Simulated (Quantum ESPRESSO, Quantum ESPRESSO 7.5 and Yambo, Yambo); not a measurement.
## A GW chain in Yambo: HfS2 (P-3m1)

How does a plane-wave GW calculation on HfS2 (P-3m1) run from the first input to the gap?

Program: Quantum ESPRESSO 7.5 and Yambo 5.3.0. Level of theory: PBE and many-body steps on it, plane waves. Results are calculated unless marked as measured.

**The experiments to reproduce.**

- Gap 1.96 eV: fundamental indirect gap, first of three quoted experimental values; bulk crystal (quoted in “Stress-Tuned Optical Transitions in Layered 1T-MX2 (M=Hf, Zr, Sn; X=S, Se) Crystals”, 2022, pmc:9565717).

## 1. The starting structure

Symmetry: P-3m1, No. 164, trigonal system. Conventional cell: a = 3.635 Å, b = 3.635 Å, c = 5.850 Å, α = 90.00°, β = 90.00°, γ = 120.00°. Hf has 6 S at 2.55 Å nearest. Nearest to S lie 3 Hf at 2.55 Å. Farther neighbours and most contacts between anions are not listed.

Geometry: measured lattice (from a paper); atoms relaxed with PBE; the structure entry is the Materials Project's. The runs that relaxed it are not among those shown. Spin-orbit coupling is left out unless a step names it.

## 2. Ground state

This step: Quantum ESPRESSO 7.5; DFT, PBE, plane waves, norm-conserving pseudopotentials.

The ground-state density comes first.

The input, pw.in:

```
&control
  calculation = 'scf'
  prefix = 'x'
  outdir = 'o'
  pseudo_dir = 'pseudo'
/
&system
  ibrav = 0
  nat = 3
  ntyp = 2
  ecutwfc = 50.0
  nbnd = 17
  force_symmorphic = .true.
/
&electrons
  conv_thr = 1e-10
  electron_maxstep = 80
  mixing_beta = 0.5
/
ATOMIC_SPECIES
  Hf 178.49 Hf.upf
  S 32.06 S.upf
CELL_PARAMETERS angstrom
  3.6349998021 0.0000000459 0.0000000000
  -1.8174999408 3.1480021484 0.0000000000
  0.0000000000 0.0000000000 5.8500000000
ATOMIC_POSITIONS crystal
  Hf 0.0000000000 0.0000000000 0.0000000000
  S 0.6666666667 0.3333333333 0.7533873486
  S 0.3333333333 0.6666666667 0.2466126514
K_POINTS automatic
  6 6 4 0 0 0
```

On the command line:

```sh
$ OMP_NUM_THREADS=1 mpirun -n 4 pw.x -nk 4 -in pw.in > pw.out
```

The program printed:

```text
Program PWSCF v.7.5 starts

     This program is part of the open-source Quantum ESPRESSO suite
     for quantum simulation of materials; please cite
         "P. Giannozzi et al., J. Phys.:Condens. Matter 21 395502 (2009);
         "P. Giannozzi et al., J. Phys.:Condens. Matter 29 465901 (2017);
         "P. Giannozzi et al., J. Chem. Phys. 152 154105 (2020);
     in publications or presentations arising from this work. More details at
     Message from routine setup:
     using ibrav=0 with symmetry is DISCOURAGED, use correct ibrav instead

     G-vector sticks info

     bravais-lattice index     =            0
     lattice parameter (alat)  =       6.8692  a.u.
     unit-cell volume          =     451.7435 (a.u.)^3
     number of atoms/cell      =            3
     number of atomic types    =            2
     number of electrons       =        24.00
     number of Kohn-Sham states=           17
     kinetic-energy cutoff     =      50.0000  Ry
     charge density cutoff     =     200.0000  Ry
     scf convergence threshold =      1.0E-10
     mixing beta               =       0.5000
     number of iterations used =            8  plain     mixing
     Exchange-correlation= PBE
                           (   1   4   3   4   0   0   0)

     celldm(1)=   6.869154  celldm(2)=   0.000000  celldm(3)=   0.000000
     celldm(4)=   0.000000  celldm(5)=   0.000000  celldm(6)=   0.000000

     crystal axes: (cart. coord. in units of alat)
               a(1) = (   1.000000   0.000000   0.000000 )
               a(2) = (  -0.500000   0.866025   0.000000 )
               a(3) = (   0.000000   0.000000   1.609354 )

     reciprocal axes: (cart. coord. in units 2 pi/alat)
               b(1) = (  1.000000  0.577350 -0.000000 )
               b(2) = ( -0.000000  1.154701  0.000000 )
               b(3) = (  0.000000 -0.000000  0.621367 )
     Pseudo is Norm-conserving + core correction, Zval = 12.0
     Generated using ONCVPSP code by D. R. Hamann
     Using radial grid of 1656 points,  8 beta functions with:
     Pseudo is Norm-conserving + core correction, Zval =  6.0
     Generated using ONCVPSP code by D. R. Hamann
     Using radial grid of 1146 points,  6 beta functions with:
     Hf               12.00   178.49000     Hf( 1.00)
     S                 6.00    32.06000     S ( 1.00)

     12 Sym. Ops., with inversion, found

   Cartesian axes

     site n.     atom                  positions (alat units)
         1        Hf     tau(   1) = (   0.0000000   0.0000000   0.0000000  )
         2        S      tau(   2) = (   0.5000000   0.2886751   1.2124666  )
         3        S      tau(   3) = (  -0.0000000   0.5773503   0.3968870  )

     number of k points=    24
                       cart. coord. in units 2pi/alat
        k(    1) = (   0.0000000   0.0000000   0.0000000), wk =   0.0138889
        k(    2) = (   0.0000000   0.0000000   0.1553419), wk =   0.0277778
        k(    3) = (   0.0000000   0.0000000  -0.3106837), wk =   0.0138889
        k(    4) = (  -0.0000000   0.1924501   0.0000000), wk =   0.0833333
        k(    5) = (  -0.0000000   0.1924501   0.1553419), wk =   0.0833333
        k(    6) = (  -0.0000000   0.1924501  -0.3106837), wk =   0.0833333
        k(    7) = (  -0.0000000   0.3849002   0.0000000), wk =   0.0833333
        k(    8) = (  -0.0000000   0.3849002   0.1553419), wk =   0.0833333
        k(    9) = (  -0.0000000   0.3849002  -0.3106837), wk =   0.0833333
        k(   10) = (   0.0000000  -0.5773503   0.0000000), wk =   0.0416667
     [... 12 further rows ...]
        k(   23) = (  -0.0000000   0.3849002  -0.1553419), wk =   0.0833333
        k(   24) = (  -0.1666667   0.4811252  -0.1553419), wk =   0.1666667

     Dense  grid:    21577 G-vectors     FFT dimensions: (  32,  32,  50)

     Initial potential from superposition of free atoms

     starting charge      23.9981, renormalised to      24.0000
     Starting wfcs are   18 randomized atomic wfcs

     per-process dynamical memory:    21.8 Mb

     Self-consistent Calculation

     iteration #  1     ecut=    50.00 Ry     beta= 0.50

     Threshold (ethr) on eigenvalues was too large:
     Diagonalizing with lowered threshold

     total energy              =    -157.25990493 Ry
     estimated scf accuracy    <       0.21676534 Ry

     iteration #  2     ecut=    50.00 Ry     beta= 0.50

     total energy              =    -157.29598049 Ry
     estimated scf accuracy    <       0.08443797 Ry

     iteration #  3     ecut=    50.00 Ry     beta= 0.50

     total energy              =    -157.31690787 Ry
     estimated scf accuracy    <       0.01069469 Ry

     iteration #  4     ecut=    50.00 Ry     beta= 0.50

     total energy              =    -157.31814454 Ry
     estimated scf accuracy    <       0.00088724 Ry

     iteration #  5     ecut=    50.00 Ry     beta= 0.50

     total energy              =    -157.31825001 Ry
     estimated scf accuracy    <       0.00016077 Ry

     iteration #  6     ecut=    50.00 Ry     beta= 0.50

     total energy              =    -157.31828910 Ry
     estimated scf accuracy    <       0.00000352 Ry

     iteration #  7     ecut=    50.00 Ry     beta= 0.50

     total energy              =    -157.31828948 Ry
     estimated scf accuracy    <       0.00000163 Ry

     iteration #  8     ecut=    50.00 Ry     beta= 0.50

     total energy              =    -157.31828996 Ry
     estimated scf accuracy    <       0.00000016 Ry

     iteration #  9     ecut=    50.00 Ry     beta= 0.50

     total energy              =    -157.31828994 Ry
     estimated scf accuracy    <       0.00000006 Ry

     iteration # 10     ecut=    50.00 Ry     beta= 0.50

     total energy              =    -157.31828996 Ry
     estimated scf accuracy    <          9.4E-10 Ry

     iteration # 11     ecut=    50.00 Ry     beta= 0.50

     total energy              =    -157.31828996 Ry
     estimated scf accuracy    <          1.4E-10 Ry

     iteration # 12     ecut=    50.00 Ry     beta= 0.50

     End of self-consistent calculation

          k = 0.0000 0.0000 0.0000 (  2719 PWs)   bands (ev):

   -54.7893 -23.4306 -23.3207 -23.3207  -5.8023  -4.0662   2.5386   4.5153
     4.5153   7.2136   7.2136   7.3612   9.2833   9.2833   9.9117  12.6680
    12.8105

          k = 0.0000 0.0000 0.1553 (  2713 PWs)   bands (ev):

   -54.7893 -23.4307 -23.3207 -23.3207  -5.6932  -4.2611   3.0044   4.5368
     4.5368   6.4715   7.1409   7.1409   9.2601   9.2601  10.0895  12.8854
    12.8855

          k = 0.0000 0.0000-0.3107 (  2688 PWs)   bands (ev):

   -54.7893 -23.4305 -23.3207 -23.3207  -5.5514  -4.4837   3.7114   4.5591
     4.5591   5.4707   7.0698   7.0698   9.2365   9.2365  10.1623  13.1266
    13.1266

          k =-0.0000 0.1925 0.0000 (  2707 PWs)   bands (ev):

     [... further k-points ...]

     highest occupied, lowest unoccupied level (ev):     7.3612    8.3855

!    total energy              =    -157.31828996 Ry
     estimated scf accuracy    <          3.3E-12 Ry

     The total energy is the sum of the following terms:
     one-electron contribution =     -52.40092259 Ry
     hartree contribution      =      33.69017265 Ry
     xc contribution           =     -41.25277121 Ry
     ewald contribution        =     -97.35476880 Ry

     convergence has been achieved in  12 iterations

     XML data file, charge density, pseudopotentials, collected wavefunctions

=------------------------------------------------------------------------------=
   JOB DONE.
=------------------------------------------------------------------------------=
```

Elapsed: 8.7 s, on 4 MPI ranks of Intel Xeon Platinum 8259CL at 2.50GHz (Skylake/Cascade Lake), shared host; peak memory 0.27 GiB; 34 s of CPU time.

Numbers from this step:

- total energy: -2140.4244 eV
- gap: 1.024 eV
- k of the valence top: 0, 0, 0
- k of the conduction bottom: 0, -0.5, -0.5
- least direct gap: 1.903 eV

The gap is indirect, with the least direct gap 0.88 eV higher.

## 3. Bands along the symmetry lines

The cheap functional maps the bands first; the places of the edges decide which points the dearer methods must see.

The input, pw.in:

```
&control
  calculation = 'bands'
  prefix = 'x'
  outdir = 'o'
  pseudo_dir = 'pseudo'
/
&system
  ibrav = 0
  nat = 3
  ntyp = 2
  ecutwfc = 50.0
  nbnd = 18
  force_symmorphic = .true.
/
&electrons
  conv_thr = 1e-9
  electron_maxstep = 80
  diago_full_acc = .true.
  diago_thr_init = 5e-6
/
ATOMIC_SPECIES
  Hf 178.49 Hf.upf
  S 32.06 S.upf
CELL_PARAMETERS angstrom
  3.6349998021 0.0000000459 0.0000000000
  -1.8174999408 3.1480021484 0.0000000000
  0.0000000000 0.0000000000 5.8500000000
ATOMIC_POSITIONS crystal
  Hf 0.0000000000 0.0000000000 0.0000000000
  S 0.6666666667 0.3333333333 0.7533873486
  S 0.3333333333 0.6666666667 0.2466126514
K_POINTS crystal
  75
  0.00000000 0.00000000 0.00000000 1
  0.06250000 -0.00000000 0.00000000 1
  0.12500000 -0.00000001 0.00000000 1
  0.18750001 -0.00000001 0.00000000 1
  0.25000001 -0.00000001 0.00000000 1
  0.31250001 -0.00000002 0.00000000 1
  0.37500002 -0.00000002 0.00000000 1
  0.43750002 -0.00000003 0.00000000 1
  0.50000002 -0.00000003 0.00000000 1
  0.47916669 0.04166664 0.00000000 1
  0.45833335 0.08333330 0.00000000 1
  0.43750002 0.12499997 0.00000000 1
  0.41666668 0.16666663 0.00000000 1
  0.39583335 0.20833329 0.00000000 1
  0.37500002 0.24999996 0.00000000 1
  0.35416668 0.29166663 0.00000000 1
  0.33333335 0.33333329 0.00000000 1
  0.29166668 0.29166663 0.00000000 1
  0.25000001 0.24999997 0.00000000 1
  0.20833334 0.20833331 0.00000000 1
  0.16666667 0.16666665 0.00000000 1
  0.12500001 0.12499998 0.00000000 1
  0.08333334 0.08333332 0.00000000 1
  0.04166667 0.04166666 0.00000000 1
  0.00000000 0.00000000 0.00000000 1
  0.00000000 0.00000000 0.06250000 1
  0.00000000 0.00000000 0.12500000 1
  0.00000000 0.00000000 0.18750000 1
  0.00000000 0.00000000 0.25000000 1
  0.00000000 0.00000000 0.31250000 1
  0.00000000 0.00000000 0.37500000 1
  0.00000000 0.00000000 0.43750000 1
  0.00000000 0.00000000 0.50000000 1
  0.06250000 -0.00000000 0.50000000 1
  0.12500000 -0.00000001 0.50000000 1
  0.18750001 -0.00000001 0.50000000 1
  0.25000001 -0.00000001 0.50000000 1
  0.31250001 -0.00000002 0.50000000 1
  0.37500002 -0.00000002 0.50000000 1
  0.43750002 -0.00000003 0.50000000 1
  0.50000002 -0.00000003 0.50000000 1
  0.47916669 0.04166664 0.50000000 1
  0.45833335 0.08333330 0.50000000 1
  0.43750002 0.12499997 0.50000000 1
  0.41666668 0.16666663 0.50000000 1
  0.39583335 0.20833329 0.50000000 1
  0.37500002 0.24999996 0.50000000 1
  0.35416668 0.29166663 0.50000000 1
  0.33333335 0.33333329 0.50000000 1
  0.29166668 0.29166663 0.50000000 1
  0.25000001 0.24999997 0.50000000 1
  0.20833334 0.20833331 0.50000000 1
  0.16666667 0.16666665 0.50000000 1
  0.12500001 0.12499998 0.50000000 1
  0.08333334 0.08333332 0.50000000 1
  0.04166667 0.04166666 0.50000000 1
  0.00000000 0.00000000 0.50000000 1
  0.50000002 -0.00000003 0.50000000 1
  0.50000002 -0.00000003 0.43750000 1
  0.50000002 -0.00000003 0.37500000 1
  0.50000002 -0.00000003 0.31250000 1
  0.50000002 -0.00000003 0.25000000 1
  0.50000002 -0.00000003 0.18750000 1
  0.50000002 -0.00000003 0.12500000 1
  0.50000002 -0.00000003 0.06250000 1
  0.50000002 -0.00000003 0.00000000 1
  0.33333335 0.33333329 0.50000000 1
  0.33333335 0.33333329 0.43750000 1
  0.33333335 0.33333329 0.37500000 1
  0.33333335 0.33333329 0.31250000 1
  0.33333335 0.33333329 0.25000000 1
  0.33333335 0.33333329 0.18750000 1
  0.33333335 0.33333329 0.12500000 1
  0.33333335 0.33333329 0.06250000 1
  0.33333335 0.33333329 0.00000000 1
```

The program printed:

```text
[banner, memory and clock lines left out]
Program PWSCF v.7.5 starts

     Atomic positions and unit cell read from directory:
     o/x.save/

     Message from routine setup:
     using ibrav=0 with symmetry is DISCOURAGED, use correct ibrav instead

     G-vector sticks info

     bravais-lattice index     =            0
     lattice parameter (alat)  =       6.8692  a.u.
     unit-cell volume          =     451.7435 (a.u.)^3
     number of atoms/cell      =            3
     number of atomic types    =            2
     number of electrons       =        24.00
     number of Kohn-Sham states=           18
     kinetic-energy cutoff     =      50.0000  Ry
     charge density cutoff     =     200.0000  Ry
     Exchange-correlation= PBE
                           (   1   4   3   4   0   0   0)

     celldm(1)=   6.869154  celldm(2)=   0.000000  celldm(3)=   0.000000
     celldm(4)=   0.000000  celldm(5)=   0.000000  celldm(6)=   0.000000

     crystal axes: (cart. coord. in units of alat)
               a(1) = (   1.000000   0.000000   0.000000 )
               a(2) = (  -0.500000   0.866025   0.000000 )
               a(3) = (   0.000000   0.000000   1.609354 )

     reciprocal axes: (cart. coord. in units 2 pi/alat)
               b(1) = (  1.000000  0.577350 -0.000000 )
               b(2) = ( -0.000000  1.154701  0.000000 )
               b(3) = (  0.000000 -0.000000  0.621367 )
     Pseudo is Norm-conserving + core correction, Zval = 12.0
     Generated using ONCVPSP code by D. R. Hamann
     Using radial grid of 1656 points,  8 beta functions with:
     Pseudo is Norm-conserving + core correction, Zval =  6.0
     Generated using ONCVPSP code by D. R. Hamann
     Using radial grid of 1146 points,  6 beta functions with:
     Hf               12.00   178.49000     Hf( 1.00)
     S                 6.00    32.06000     S ( 1.00)

     12 Sym. Ops., with inversion, found

   Cartesian axes

     site n.     atom                  positions (alat units)
         1        Hf     tau(   1) = (   0.0000000   0.0000000   0.0000000  )
         2        S      tau(   2) = (   0.5000000   0.2886751   1.2124666  )
         3        S      tau(   3) = (  -0.0000000   0.5773503   0.3968870  )

     number of k points=    75
                       cart. coord. in units 2pi/alat
        k(    1) = (   0.0000000   0.0000000   0.0000000), wk =   0.0266667
        k(    2) = (   0.0625000   0.0360844   0.0000000), wk =   0.0266667
        k(    3) = (   0.1250000   0.0721688   0.0000000), wk =   0.0266667
[...]
[... 63 further rows ...]
        k(   74) = (   0.3333333   0.5773502   0.0388355), wk =   0.0266667
        k(   75) = (   0.3333333   0.5773502   0.0000000), wk =   0.0266667

     Dense  grid:    21577 G-vectors     FFT dimensions: (  32,  32,  50)

     The potential is recalculated from file :
     o/x.save/charge-density

     Starting wfcs are   18 randomized atomic wfcs

     Band Structure Calculation

     End of band structure calculation

          k = 0.0000 0.0000 0.0000 (  2719 PWs)   bands (ev):

   -54.7894 -23.4306 -23.3208 -23.3207  -5.8023  -4.0662   2.5386   4.5153
     4.5153   7.2136   7.2137   7.3612   9.2833   9.2833   9.9117  12.6680
    12.6680  12.8131

          k = 0.0625 0.0361 0.0000 (  2713 PWs)   bands (ev):

   -54.7891 -23.4292 -23.3281 -23.3224  -5.7566  -4.0744   2.5953   4.4605
[...]
12.6575  13.0155

          k = 0.1250 0.0722 0.0000 (  2713 PWs)   bands (ev):

[...]
12.6580  13.5533

[...]
k = 0.3333 0.5774 0.0388 (  2715 PWs)   bands (ev):

[...]
12.9591  14.5119

          k = 0.3333 0.5774 0.0000 (  2718 PWs)   bands (ev):

   -54.7823 -23.4522 -23.4522 -23.3885  -4.2227  -4.2227   3.2606   3.7886
     3.7886   5.1490   5.1490   5.6700   9.8731  10.9923  10.9923  12.9369
    12.9369  14.4839

     XML data file, pseudopotentials, collected wavefunctions
```

The job ended after 8.9 s (4 MPI ranks; peak memory 0.24 GiB).

Numbers from this step:

```yaml
gap: 1.015 eV
k_of_the_valence_top: 0.0417, 0.0417, 0
k_of_the_conduction_bottom: 0.5, 0, 0.5
least_direct_gap: 1.922 eV
```

The gap is 1.015 eV, −0.009 eV from the run before at this level.

The electronic bands at the labelled points (eV, zero at the top of the highest filled band):

| point | band 9 | band 10 | band 11 | band 12 | band 13 | band 14 | band 15 | band 16 |
| --- | --- | --- | --- | --- | --- | --- | --- | --- |
| Γ | -2.85 | -0.16 | -0.16 | -0.01 | 1.91 | 1.91 | 2.54 | 5.30 |
| halfway | -2.74 | -2.58 | -1.12 | -0.53 | 1.55 | 3.13 | 3.39 | 5.40 |
| M | -2.57 | -2.53 | -2.04 | -1.42 | 1.15 | 3.96 | 3.99 | 6.19 |
| halfway | -2.59 | -2.38 | -2.32 | -1.76 | 2.05 | 3.66 | 3.76 | 5.58 |
| K | -3.58 | -2.22 | -2.22 | -1.70 | 2.50 | 3.62 | 3.62 | 5.57 |
| halfway | -3.14 | -2.48 | -1.74 | -0.65 | 2.12 | 2.70 | 3.88 | 4.84 |
| Γ | -2.85 | -0.16 | -0.16 | -0.01 | 1.91 | 1.91 | 2.54 | 5.30 |
| halfway | -2.83 | -0.90 | -0.23 | -0.23 | 1.89 | 1.89 | 2.72 | 5.52 |
| A | -2.81 | -1.90 | -0.30 | -0.30 | 1.87 | 1.87 | 2.79 | 5.76 |
| halfway | -2.60 | -2.22 | -1.10 | -0.91 | 1.48 | 3.19 | 3.72 | 4.94 |
| L | -2.70 | -2.41 | -1.14 | -0.93 | 1.02 | 3.94 | 4.03 | 5.64 |
| halfway | -2.61 | -2.57 | -1.89 | -1.26 | 1.79 | 3.71 | 3.76 | 5.42 |
| H | -3.78 | -2.28 | -1.86 | -1.86 | 2.71 | 3.27 | 3.27 | 6.18 |
| halfway | -2.61 | -2.05 | -1.81 | -0.88 | 2.35 | 2.37 | 4.01 | 5.06 |
| A | -2.81 | -1.90 | -0.30 | -0.30 | 1.87 | 1.87 | 2.79 | 5.76 |
| jump to L | -2.70 | -2.41 | -1.14 | -0.93 | 1.02 | 3.94 | 4.03 | 5.64 |
| halfway | -2.63 | -2.45 | -1.44 | -1.27 | 1.11 | 3.95 | 4.00 | 5.73 |
| M | -2.57 | -2.53 | -2.04 | -1.42 | 1.15 | 3.96 | 3.99 | 6.19 |
| jump to H | -3.78 | -2.28 | -1.86 | -1.86 | 2.71 | 3.27 | 3.27 | 6.18 |
| halfway | -3.69 | -2.03 | -2.03 | -1.98 | 2.61 | 3.43 | 3.43 | 5.86 |
| K | -3.58 | -2.22 | -2.22 | -1.70 | 2.50 | 3.62 | 3.62 | 5.57 |

(Continued in part 2 of 3.)

[Paths, hosts, dates, memory and timing lines, banners, echoed tables and standing remarks are left out of the program output.]

[Logs are printed without paths, hosts, clocks, repeated set-up lines and the standing remarks that a program may print on its own settings, such as how far it seeks lower states.]

[Runs of the session that timed out or met a known fault of the program may be left out.]

[Hosts, paths, dates, database ids (printed as entryN), source tags and the programs' standing remarks are cut or masked in the printed files.]
